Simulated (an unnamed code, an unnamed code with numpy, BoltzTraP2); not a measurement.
# BP: deformation potentials from strained cells, part 2 of 2

Wanted: volume and shear deformation potentials of BP, with elastic constants from the same runs. The cell was relaxed beforehand at this level; its volume lies 2.8 % under that of the starting entry.

unnamed code; DFT LDA, scalar-relativistic, plane waves, PAW.

So far. Step 5 (Strained cell: uniform, -0.5 %): The pressure is 2.73 GPa.

### 8. Strained cell: along z, +0.5 % (continued)

From the run's Fermi level; bands 1 to 8 are filled. Levels at the listed points:

```csv
k1,k2,k3,band 6 (eV),band 7 (eV),band 8 (eV),band 9 (eV),band 10 (eV),band 11 (eV)
0.3333,0.3333,0,-5.536,-5.536,-5.361,0.3928,6.914,6.914
0.5,0.5,0,-4.81,-4.769,-2.507,0.7206,3.245,4.053
0,0.5,0,-4.81,-4.769,-2.507,0.7206,3.245,4.053
0.5,0,0,-4.81,-4.769,-2.507,0.7206,3.245,4.053
0,0,0,-0.8881,-0.3928,-0.3928,2.364,2.364,2.705
```

### 9. Strained cell: along z, -0.5 %

The opposite sign, so that central differences cancel the even orders.

The cell differs from the one that the last finished run ended in (c 5.267 → 5.215 Å).

Input file input.yaml:

```yaml
crystal:
  lattice:
    - [3.1582631242, 0.0, 0.0]
    - [-1.5791315621, 2.7351360974, 0.0]
    - [0.0, 0.0, 5.2150204683]
  atoms:
    - { symbol: B, position: [0.6666666667, 0.3333333333, 0.5004740495] }
    - { symbol: B, position: [0.3333333333, 0.6666666667, 0.0004740495] }
    - { symbol: P, position: [0.6666666667, 0.3333333333, 0.8745259505] }
    - { symbol: P, position: [0.3333333333, 0.6666666667, 0.3745259505] }
kpoints:
  mp_grid: { grid: [9, 9, 4] }
hamiltonian:
  xc: lda
scf:
  occupations: { method: gaussian, width: 0.01 }
  n_extra_bands: 8
output:
  forces: true
  stress: true
  eigenvalues: true
  eigenstates:
    kpoints:
      - [0.333333333, 0.333333333, 0.0]
      - [0.5, 0.5, 0.0]
      - [0.0, 0.5, 0.0]
      - [0.5, 0.0, 0.0]
      - [0.0, 0.0, 0.0]
  write_potential: true
  volumetric_format: npy
relax:
  adjacent_minimum: "off"
  f_tol: 0.002
  max_steps: 30
```

Command:

```console
> dft run input.yaml --threads 2 --pin off --max-ram 5120MiB --backend cpu --events-out ev --progress --plain --runs-dir out
```

Numbers of over 12 decimals in the logs are rounded to 6 here.

The log of the run:

```text
[...]
Crystal: 4 atoms, lattice volume = 45.049 Å³
Basis set: ecut = 420 eV, 881 PW (Γ)
Bands: 16, of which v1, the nominal top of the filled ones, is band 8 counted from 1 (7 counted from 0)
Symmetry: 12 space group operations
[...]
k-points: 36 of 324 (time reversal used)
[...]
--- Relaxed structure (3 steps of the walk, 3 accepted, 0 SCFs on fresh bases) ---
  F+E_penalty+E_count = -1753.23476705 eV   max|allowed force component| = 6.077e-5 eV/Å
  atoms:
    - { symbol: B, position: [0.666667, 0.333333, 0.500255] }
    - { symbol: B, position: [0.333333, 0.666667, 0.000254995] }
    - { symbol: P, position: [0.666667, 0.333333, 0.874745] }
    - { symbol: P, position: [0.333333, 0.666667, 0.374745] }
[key lines of the parts left out:]
SCF converged after 6 iterations
Free energy (F): -1753.234767 eV
Fermi energy:    10.266212 eV
P = ⅓ Tr σ = 0.9200 GPa (9.200 kbar)
```

Run time: 3.8 s. Hardware: 2 threads of Intel Xeon Platinum 8259CL at 2.50GHz (Skylake/Cascade Lake), shared host; peak memory 0.39 GiB; 7.2 s of CPU time.

From the run's Fermi level; bands 1 to 8 are filled. Levels at the listed points:

```csv
k1,k2,k3,band 6 (eV),band 7 (eV),band 8 (eV),band 9 (eV),band 10 (eV),band 11 (eV)
0.3333,0.3333,0,-5.591,-5.591,-5.342,0.3942,7.111,7.111
0.5,0.5,0,-4.893,-4.808,-2.501,0.6454,3.303,4.039
0,0.5,0,-4.893,-4.808,-2.501,0.6454,3.303,4.039
0.5,0,0,-4.893,-4.808,-2.501,0.6454,3.303,4.039
0,0,0,-0.8226,-0.3942,-0.3942,2.31,2.31,2.905
```

### 10. Deformation potentials

Levels of different cells share no zero. Differences between bands need none; single edges are taken against the potential at the nuclei.

This step: DFT LDA, scalar-relativistic, plane waves, PAW (unnamed code with numpy post-processing).

Numbers from this step:

| Property | Result |
| --- | --- |
| modulus for uniform scaling (Voigt) | 176.3 GPa |
| conduction volume potential | 5.608 eV, from the electrostatic potential at the nuclei |
| valence volume potential | 1.029 eV, from the electrostatic potential at the nuclei |
| longitudinal constants | 427.6, 427.6, 481.8 GPa, along x, y and z of the run's Cartesian frame, ions relaxed |
| effective acoustic potentials | 5.35, 4.03 eV, electrons and holes, as the scattering model takes them: the volume part, with a shear part where a uniaxial potential or b and d were obtained; below cubic symmetry the r.m.s. over the strain directions that were run, each counted once |
| bulk modulus | 176.3 GPa |
| volume deformation potential of the gap | 4.579 eV, dE_gap/dlnV |
| pressure coefficient of the gap | -26.3 meV/GPa |

Central differences at +-0.005; hydro per unit volume strain; mean over a degenerate set; potential at the nuclei: smooth potential under a Gaussian of 0.2 Å, mean over atoms; neither reference gives absolute potentials. Deformation, by row:

```csv
strain,band,point,kx (Å⁻¹),ky (Å⁻¹),kz (Å⁻¹),"dE/d(strain), from the electrostatic potential at the nuclei (eV)",the same from the deepest semicore band (eV),lowest branch less the mean (eV),highest branch less the mean (eV)
hydro,conduction,K,-1.326,0,0,5.608,-,-,-
hydro,conduction,M,-0.995,0.574,0,2.61,-,-,-
hydro,valence,Γ,0,0,0,1.029,-,0,0
xx,conduction,K,-1.326,0,0,7.068,-,-,-
xx,conduction,M,-0.995,0.574,0,4.77,-,-,-
xx,conduction,M,0,-1.149,0,-13.32,-,-,-
xx,valence,Γ,0,0,0,0.049,-,-4.851,4.851
zz,conduction,K,-1.326,0,0,2.706,-,-,-
zz,conduction,M,-0.995,0.574,0,10.36,-,-,-
zz,valence,Γ,0,0,0,2.982,-,0,0
```

One per cent more volume, by uniform scaling, moves the gap of 0.79 eV by +46 meV.

### 11. Results

| Quantity | Value |
| --- | --- |
| modulus for uniform scaling (Voigt) | 176.3 GPa |
| conduction volume potential | 5.608 eV, from the electrostatic potential at the nuclei |
| valence volume potential | 1.029 eV, from the electrostatic potential at the nuclei |
| longitudinal constants | 427.6, 427.6, 481.8 GPa, along x, y and z of the run's Cartesian frame, ions relaxed |
| effective acoustic potentials | 5.35, 4.03 eV, electrons and holes, as the scattering model takes them: the volume part, with a shear part where a uniaxial potential or b and d were obtained; below cubic symmetry the r.m.s. over the strain directions that were run, each counted once |
| bulk modulus | 176.3 GPa |
| volume deformation potential of the gap | 4.579 eV, dE_gap/dlnV |
| pressure coefficient of the gap | -26.3 meV/GPa |

What this shows: The gap changes by 4.58 eV per unit of uniform volume strain, and by -26 meV per GPa of hydrostatic pressure. Uniform shrinking of the cell narrows the gap. Differences between bands need no reference. Shifts of a single edge depend on the reference, and the one used here is not absolute.

[Launcher and loader lines and one remark on files are left out of these logs.]

[Logs are printed without paths, hosts, clocks, repeated set-up lines and the standing remarks that a program may print on its own settings, such as how far it seeks lower states.]

[Hosts, paths, dates, database ids (printed as entryN), source tags and the programs' standing remarks are cut or masked in the printed files.]
